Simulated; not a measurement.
# LuCuTe2: complex band structure, part 3 of 3

How good a tunnel barrier is LuCuTe2, and along which direction does it leak most?

PBE DFT, plane waves, PAW files (the session's first sound run).

So far, gap on path (eV): step 2 (the bulk crystal and its band edges, PBE) 0.308; step 7 (PBE norm-conserving, cutoff 1360.57 eV) 0.311.

**10. A repeat with changed settings**

This step: PBE DFT, plane waves, PAW files; complex bands by layer matching along the plane's normal; changed: scf.algorithm = "direct_min", scf.mixing.algorithm = "anderson", scf.mixing.beta = 0.2, scf.mixing.ndim = 4, hamiltonian.xc = "rpbe".

This run repeats an earlier one, its twin (the complex run, plane (100)), with five settings changed (hamiltonian.xc, scf.algorithm, scf.mixing.algorithm, scf.mixing.beta, scf.mixing.ndim; files written aside). It is meant to test how the run responds to these settings. Where the input is shown as a difference, that is against the step before, not the twin.

Input file input.yaml:

```yaml
crystal:
  lattice:
    - [4.2182336522, 0.0, 0.0]
    - [0.0, 6.636499, 0.0]
    - [-2.1091168261, 0.0, 3.6530975019]
  atoms:
    - { symbol: Lu, position: [0.0, 0.0, 0.0] }
    - { symbol: Cu, position: [0.0, 0.5, 0.0] }
    - { symbol: Te, position: [0.6666666667, 0.727747, 0.3333333333] }
    - { symbol: Te, position: [0.3333333333, 0.272253, 0.6666666667] }
kpoints:
  mp_grid: { grid: [6, 4, 6] }
scf:
  occupations: { method: fixed }
  algorithm: direct_min
  mixing: { algorithm: anderson, beta: 0.2, ndim: 4 }
hamiltonian:
  xc: rpbe
output:
  eigenvalues: true
  transmission:
    leads: [[0, 0]]
    kpoints: [[0.0, 0.0], [0.0, -0.3698], [0.4818, -0.3698]]
    e_range: [-1.0, 1.31]
    de: 0.06
```

Started as:

```sh
> dft run input.yaml --threads 2 --pin off --max-ram 4096MiB --backend cpu --events-out ev --progress --plain --runs-dir out
```

Numbers of over 12 decimals in the logs are rounded to 6 here.

The program printed:

```text
[...]
davidson cushion auto → on  (no smearing: the cushion is to keep the highest requested band from converging to the state above it; pin scf.eigensolver.cushion to override)
Crystal: 4 atoms, lattice volume = 102.266 Å³
Basis set: ecut = 420 eV, 1949 PW (Γ)
Bands: 46, of which v1, the nominal top of the filled ones, is band 38 counted from 1 (37 counted from 0)
Symmetry: 12 space group operations
[...]
k-points: 24 of 144
[...]
SCF iter   1: F=—  HF=-35355.697307 eV  |F-HF|=—  |Δ(HF+E_count)|=         —  Δρ=6.69e-3  dr2=3.98e-2  ethr=1.77e-3  ⟨swp⟩=7.7  Hψ=4807  notcnv=0
[...]
SCF iter   5: F=-35355.693559 eV  HF=-35355.693559 eV  |F-HF|=5.50e-8  |Δ(HF+E_count)|=   6.71e-7  Δρ=5.90e-6  dr2=2.84e-8  ethr=5.29e-9  ⟨swp⟩=3.8  Hψ=3209  notcnv=0
SCF 1 converged in 5 iterations: F = -35355.693559 eV  dr2 = 2.84e-8
[...]
transmission: 6 of 18 steps passed
transmission: 12 of 18 steps passed
transmission: 18 of 18 steps passed
SCF converged after 5 iterations
Stability not checked: this state was not tested for a lower state beside it, because a direct minimisation reached the state, and no test of it is asked (direct_minimisation; see scf.lower_state_search)
Free energy (F): -35355.693559 eV
[...]
Internal energy: -35355.693559 eV  (E = F + TS)
E sigma→0 (E₀):  -35355.693559 eV
Fermi energy:    12.098276 eV
[...]
--- Band table (eV; the first three rows and the last of 24) ---
  k-point 0: bands = [... 34 lower, 10.9126, 11.3173, 11.3173, 11.7487, 13.7218, 14.1046, 14.1046, 14.3360, ... 4 higher]
  k-point 1: bands = [... 34 lower, 10.3379, 10.6618, 11.2531, 11.8145, 13.4519, 14.3669, 14.4174, 15.2571, ... 4 higher]
  k-point 2: bands = [... 34 lower, 10.0777, 10.2171, 11.0976, 11.1684, 12.7424, 14.8959, 14.9561, 15.4815, ... 4 higher]
  k-point 23: bands = [... 34 lower, 10.0614, 10.0614, 11.1046, 11.1046, 14.1643, 14.3342, 14.3342, 15.5260, ... 4 higher]
--- Transmission ---
  basis      : 245 plane waves across, 6 finite elements along
  points     : 3, as listed
[...]
crystal 0  : Te2Lu1Cu1, at the sites [0, 0], period 3.6531 Å: whole cells are its period
[...]
channels       : 0.000000e0 a spin
[...]
slowest decay  : 0.0798 /Å at (0.0000, -0.3698)
```

Elapsed: 3 min, on 2 threads of Arm Neoverse N1, shared host; peak memory 0.69 GiB.

This step gave:

| Property | Result |
| --- | --- |
| free energy | -35355.6936 eV |
| Fermi energy | 12.10 eV |
| gap on the k-mesh | 0.3789 eV |
| level to which the leads are filled | 0.1894 eV from the Fermi level |
| decay constant at the filling level, zone centre | 0.1291 Å⁻¹ |
| decay constant at the filling level, slowest listed point | 0.0798 Å⁻¹ |

K parallel (0, 0); values up to 1.5 1/Å, a degenerate pair printed once or twice; energies at which all values exceed this have no row. Im kz of the slowest decaying states against energy, zero at the highest filled level on the SCF mesh:

```csv
energy (eV),decay 1 (Å⁻¹),decay 2 (Å⁻¹),decay 3 (Å⁻¹),decay 4 (Å⁻¹)
-1.000,0.0872,0.225,0.250,0.475
-0.880,0.104,0.372,0.465,0.753
-0.820,0.108,0.387,0.460,0.741
-0.700,0.0522,0.111,0.196,0.445
-0.640,0.0687,0.108,0.232,0.447
-0.520,0.0929,0.272,0.438,0.491
-0.460,0.0902,0.285,0.434,0.500
-0.340,0.0974,0.306,0.425,0.512
-0.280,0.105,0.314,0.420,0.516
-0.160,0.102,0.114,0.326,0.411
-0.100,0.118,0.135,0.331,0.406
0.020,0.124,0.179,0.339,0.396
0.080,0.126,0.196,0.342,0.390
0.200,0.129,0.224,0.346,0.373
0.260,0.130,0.235,0.347,0.359
0.380,0.131,0.253,0.263,0.349
0.440,0.132,0.164,0.259,0.349
0.560,0.131,0.270,0.347,0.374
0.620,0.130,0.274,0.346,0.367
0.740,0.128,0.280,0.342,0.354
0.800,0.126,0.282,0.340,0.348
0.920,0.121,0.283,0.333,0.336
0.980,0.118,0.283,0.330,0.330
1.100,0.111,0.282,0.317,0.320
1.160,0.107,0.281,0.311,0.315
1.280,0.0955,0.277,0.298,0.302
```

K parallel (0, 0). Table of Re kz of states that move upwards by energy, zero at the highest filled level on the SCF mesh:

```csv
energy (eV),channel 1 (Å⁻¹),channel 2 (Å⁻¹),channel 3 (Å⁻¹)
-1.000,-0.573,-0.0927,-
-0.940,-0.613,-0.554,-0.0775
-0.880,-0.535,-0.402,-0.0601
-0.820,-0.515,-0.201,-0.0371
-0.760,-0.496,-,-
-0.700,-0.476,-,-
-0.640,-0.456,-,-
-0.580,-0.434,-,-
-0.520,-0.411,-,-
-0.460,-0.387,-,-
-0.400,-0.359,-,-
-0.340,-0.326,0.0357,-
-0.280,-0.283,0.109,-
-0.220,-,-,-
-0.160,-,-,-
-0.100,-,-,-
-0.040,-,-,-
0.020,-,-,-
0.080,-,-,-
0.200,-,-,-
0.260,-,-,-
0.320,-,-,-
0.380,-,-,-
0.440,-,-,-
0.500,-0.759,-,-
0.560,-0.654,-,-
0.620,-0.593,-,-
0.680,-0.548,-,-
0.740,-0.511,-,-
0.800,-0.480,-,-
0.860,-0.453,-,-
0.920,-0.428,-,-
0.980,-0.406,-,-
1.040,-0.385,-,-
1.100,-0.365,-,-
1.160,-0.346,-,-
1.220,-0.327,-,-
1.280,-0.309,-,-
```

K parallel (0, -0.3698); values up to 1.5 1/Å, a degenerate pair printed once or twice; energies at which all values exceed this have no row. Table of Im kz of the slowest decaying states by energy, zero at the highest filled level on the SCF mesh:

```csv
energy (eV),decay 1 (Å⁻¹),decay 2 (Å⁻¹),decay 3 (Å⁻¹),decay 4 (Å⁻¹)
-1.000,0.196,0.205,0.304,0.371
-0.880,0.146,0.220,0.299,0.360
-0.760,0.240,0.292,0.342,0.604
-0.640,0.257,0.287,0.311,0.577
-0.520,0.273,0.291,0.333,0.549
-0.400,0.0926,0.288,0.303,0.452
-0.340,0.118,0.296,0.310,0.497
-0.220,0.147,0.312,0.324,0.465
-0.100,0.162,0.330,0.336,0.423
0.020,0.0507,0.0779,0.166,0.344
0.140,0.0725,0.128,0.162,0.325
0.260,0.0855,0.139,0.154,0.266
0.380,0.0936,0.171,0.224,0.314
0.500,0.0981,0.182,0.291,0.294
0.620,0.0993,0.187,0.266,0.328
0.680,0.0988,0.189,0.255,0.341
0.800,0.0954,0.189,0.237,0.360
0.920,0.0881,0.185,0.221,0.353
1.040,0.0755,0.178,0.204,0.344
1.160,0.0522,0.167,0.183,0.334
1.280,0.152,0.155,0.322,0.390
```

K parallel (0, -0.3698). Table of Re kz of states that move upwards by energy, zero at the highest filled level on the SCF mesh:

```csv
energy (eV),channel 1 (Å⁻¹),channel 2 (Å⁻¹),channel 3 (Å⁻¹)
-1.000,-0.202,0.759,-
-0.880,-0.176,0.797,-
-0.760,-0.154,0.570,0.837
-0.700,-0.143,0.679,0.859
-0.580,-0.811,-0.764,-0.121
-0.460,-0.445,-0.0985,-
-0.340,-0.330,-0.0750,-
-0.220,-0.247,-0.0481,-
-0.160,-0.208,-0.0315,-
-0.040,-0.0885,-,-
0.020,-,-,-
0.080,-,-,-
0.200,-,-,-
0.320,-,-,-
0.440,-0.732,-,-
0.500,-0.691,-,-
0.620,-0.617,-,-
0.740,-0.540,-,-
0.860,-0.471,-,-
0.980,-0.410,-,-
1.040,-0.382,-,-
1.160,-0.327,-,-
1.280,-0.269,0.0396,-
```

K parallel (0.4818, -0.3698); values up to 1.5 1/Å, a degenerate pair printed once or twice; energies at which all values exceed this have no row. Table of Im kz of the slowest decaying states by energy, zero at the highest filled level on the SCF mesh:

```csv
energy (eV),decay 1 (Å⁻¹),decay 2 (Å⁻¹),decay 3 (Å⁻¹),decay 4 (Å⁻¹)
-1.000,0.0369,0.0443,0.304,0.307
-0.820,0.295,0.298,0.792,0.802
-0.700,0.0134,0.289,0.291,0.799
-0.520,0.0675,0.0695,0.0799,0.134
-0.340,0.110,0.115,0.168,0.196
-0.160,0.123,0.125,0.214,0.229
-0.040,0.122,0.122,0.234,0.243
0.020,0.117,0.118,0.241,0.242
0.140,0.101,0.104,0.232,0.247
0.320,0.0409,0.0472,0.221,0.238
0.440,0.214,0.232,0.269,0.273
0.620,0.203,0.220,0.272,0.276
0.800,0.191,0.207,0.272,0.277
0.980,0.174,0.192,0.271,0.274
1.100,0.161,0.179,0.268,0.271
1.280,0.133,0.154,0.263,0.265
```

K parallel (0.4818, -0.3698). The Re kz of states that move upwards by energy, zero at the highest filled level on the SCF mesh:

```csv
energy (eV),channel 1 (Å⁻¹),channel 2 (Å⁻¹),channel 3 (Å⁻¹),channel 4 (Å⁻¹)
-1.000,-0.626,0.208,-,-
-0.820,-0.784,-0.550,0.0601,0.277
-0.700,-0.690,0.138,0.327,-
-0.520,-,-,-,-
-0.340,-,-,-,-
-0.160,-,-,-,-
-0.040,-,-,-,-
0.020,-,-,-,-
0.140,-,-,-,-
0.320,-,-,-,-
0.440,-0.338,0.496,-,-
0.620,-0.276,0.562,-,-
0.800,-0.228,0.614,-,-
0.980,-0.185,0.660,-,-
1.100,-0.158,0.689,-,-
1.280,-0.118,0.732,-,-
```

The least decay constant is 0.0798 Å⁻¹ against 0.071 Å⁻¹ in the twin: a change of +12 %.

**11. Outcome**

```
band gap                                         : 0.308 eV
least decay constant at mid-gap, normal to (100) : 0.071 Å⁻¹
least decay constant at mid-gap, normal to (001) : 0.101 Å⁻¹
least decay constant on a mesh, normal to (100)  : 0.0572 Å⁻¹
least decay constant on a mesh, normal to (001)  : 0.101 Å⁻¹
```

In words: With PBE, the slowest decay at the wavevectors tried is κ = 0.071 Å⁻¹, normal to (100). Through such a film the transmission near mid-gap falls as exp(−2κd), a factor of ten every 16 Å. The decay depends on direction: 1.4 times faster normal to (001). A free electron under a barrier of half the gap would need a mass of 0.12 mₑ to decay at this rate. The slowest decay isn't at the zone centre. The mesh normal to (100) finds a slower decay than the listed points did, 0.0572 Å⁻¹. A semilocal functional narrows gaps, while spin-orbit coupling, left out here, narrows them in compounds of heavy elements, so the error in κ can go either way.

[Logs are printed without paths, hosts, clocks, repeated set-up lines and the standing remarks that a program may print on its own settings, such as how far it seeks lower states.]

[Hosts, paths, dates, database ids (printed as entryN), source tags and the programs' standing remarks are cut or masked in the printed files.]
